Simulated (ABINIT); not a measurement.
**BN (R3m): G0W0 in ABINIT against the bands in the self-energy**

Aim: move the bands in the self-energy of a G0W0 run on BN (R3m) over a wide range.

Main program and level: ABINIT 10.8.3; LDA and many-body steps on it, plane waves.

Report form: the programs' logs are mostly left out.

## Step 1: Set-up

The structure is trigonal, space group R3m (No. 160). The conventional cell has a = 2.502 Å, b = 2.502 Å, c = 10.119 Å, α = 90.00°, β = 90.00°, γ = 120.00°. B has 3 N at 1.44 Å nearest. Nearest to N lie 3 B at 1.44 Å. Farther neighbours and most contacts between anions are not listed.

The cell and positions are those that the Materials Project relaxed with its own functionals (PBE, PBE+U or r2SCAN), kept fixed. This is not the form that BN usually takes at ambient conditions.

## Step 2: Screening, 6×6×6 mesh, 33 bands, screening to 176.9 eV

This step: ABINIT 10.8.3; RPA screening on LDA, plane waves, norm-conserving pseudopotentials.

The RPA dielectric matrix is built and inverted for each q.

Contents of run.abi:

```
acell 3*1.0 Angstrom
rprim 
  1.251121783212 0.722335498301 3.372934403305
  -1.251121783212 0.722335498301 3.372934403305
  -0.000000000000 -1.444670996678 3.372934403289
ntypat 2
znucl 5 7
natom 2
typat 1 2
xred 
  0.999671200000 0.999671200000 0.999671200000
  0.332761800000 0.332761800000 0.332761800000
pp_dirpath "pseudos"
pseudos "B.upf, N.upf"
ecut 36
ngkpt 6 6 6
nshiftk 1
shiftk 0 0 0
kptopt 1
chksymbreak 0
istwfk *1
occopt 1
irdwfk 1
optdriver 3
nband 33
ecuteps 6.5
inclvkb 2
awtr 1
symchi 1
indata_prefix "in"
outdata_prefix "out"
tmpdata_prefix "tmp"
```

Run with:

```console
> OMP_NUM_THREADS=1 mpirun -n 4 abinit run.abi > log
```

The job ended after 33 s (4 MPI ranks of Arm Neoverse V2, shared host; peak memory 0.76 GiB).

Numbers from this step:

- ε∞ with local fields, on this mesh, along the program's q direction: 3.856
- the same without local fields: 4.225
- plasma frequency: 24.56 eV
- plane waves in the screening matrix: 97

Local fields lower ε∞ by 9 %.

## Step 3: 12 bands

The self-energy is evaluated for the states that the input lists, and the levels follow from it, in one-shot runs by the linearised quasiparticle equation.

This step: G0W0 on LDA, plane waves, norm-conserving pseudopotentials.

run.abi, as its differences from that of step 2:

```diff
@@ -23,8 +23,19 @@
 irdwfk 1
-optdriver 3
-nband 33
+optdriver 4
+nband 12
+gwcalctyp 0
+ecutsigx 36
+symsigma 1
+nkptgw 3
+kptgw 
+  -0.3333333333 0.3333333333 0.0000000000
+  0.5000000000 0.5000000000 0.0000000000
+  0.0000000000 0.0000000000 0.0000000000
+bdgw 
+  3 6
+  3 6
+  3 7
 ecuteps 6.5
-inclvkb 2
-awtr 1
-symchi 1
+irdscr 1
+ppmodel 1
 indata_prefix "in"
```

Run time: 4.2 s. Hardware: 4 MPI ranks; peak memory 0.47 GiB; 16 s of CPU time.

This step gave:

- G0W0 gap on the points computed: 5.710 eV
- starting gap on the mesh: 4.132 eV
- k of the valence top: -0.3333, 0.3333, 0
- k of the conduction bottom: 0.5, 0.5, 0
- Z at the valence top: 0.808
- Z at the conduction bottom: 0.84
- least direct G0W0 gap on the computed points: 6.26 eV

The gap on the mesh goes from 4.13 eV to 5.71 eV, a correction of +1.58 eV.

## Step 4: 21 bands

run.abi, as its differences from that of step 3:

```diff
@@ -24,3 +24,3 @@
 optdriver 4
-nband 12
+nband 21
 gwcalctyp 0
```

Wall time 5.6 s (4 MPI ranks); peak memory 0.48 GiB.

This step gave:

- G0W0 gap on the points computed: 5.732 eV
- starting gap on the mesh: 4.132 eV
- k of the valence top: -0.3333, 0.3333, 0
- k of the conduction bottom: 0.5, 0.5, 0
- Z at the valence top: 0.804
- Z at the conduction bottom: 0.836
- least direct G0W0 gap on the computed points: 6.252 eV

Against the run before, the gap moves by +0.022 eV.

## Step 5: 33 bands

run.abi, as its differences from that of step 4:

```diff
@@ -24,3 +24,3 @@
 optdriver 4
-nband 21
+nband 33
 gwcalctyp 0
```

Wall time 7.1 s (4 MPI ranks); peak memory 0.72 GiB.

This step gave:

| Property | Result |
| --- | --- |
| G0W0 gap on the points computed | 5.771 eV |
| starting gap on the mesh | 4.132 eV |
| k of the valence top | -0.3333, 0.3333, 0 |
| k of the conduction bottom | 0.5, 0.5, 0 |
| least direct G0W0 gap on the computed points | 6.276 eV |

Against the run before, the gap moves by +0.039 eV.

## Step 6: The runs together

Times are wall times on 4 MPI ranks of Arm Neoverse V2, shared host, good to a factor of about two. A run's time includes the screening step that it read.

```tsv
run	mesh	bands	screening cutoff (eV)	DFT gap (eV)	gap on the mesh (eV)	direct (eV)	ε∞ used	time
12 bands	6×6×6	12	176.9	4.132	5.710	6.260	3.86	38 s
21 bands	6×6×6	21	176.9	4.132	5.732	6.252	3.86	39 s
33 bands	6×6×6	33	176.9	4.132	5.771	6.276	3.86	41 s
```

## Step 7: Summary of results

```yaml
12_bands: 5.710 eV
21_bands: 5.732 eV
33_bands: 5.771 eV
known_limits: not at the basis limit
```

The setting moved: bands in the self-energy. From 12 bands to 33 bands the gap moves by +0.06 eV. The last step still moves it by +0.039 eV. Bands and screening cutoff are coupled, so a series along one setting does not show full convergence. Bands and cutoff are finite, so the gap is not at the basis limit. The miss can reach some tenths of an eV and take either sign; the mesh is an error of its own. In the G0W0 runs levels were corrected at 3 k points alone, so a gap called «on the mesh» is the least over those, and an edge elsewhere would be missed. A denser mesh or path gives a starting gap of 4.08 eV: the GW mesh misses a band edge, so its gaps are not the fundamental one.

[Paths, hosts, dates, memory and timing lines, banners, echoed tables and standing remarks are left out of the program output.]

[Logs are printed without paths, hosts, clocks, repeated set-up lines and the standing remarks that a program may print on its own settings, such as how far it seeks lower states.]

[Runs of the session that timed out or met a known fault of the program may be left out.]

[Hosts, paths, dates, database ids (printed as entryN), source tags and the programs' standing remarks are cut or masked in the printed files.]

[G0W0 gaps are taken among the corrected bands and points alone; a level outside them can change the order at an edge.]

[Where the unnamed code stands beside ABINIT at settings called matched, ABINIT's density can come from a denser mesh and the files from another edition; pairs whose starting gaps differed by over 0.03 eV were left out, so agreement reads better than it is.]
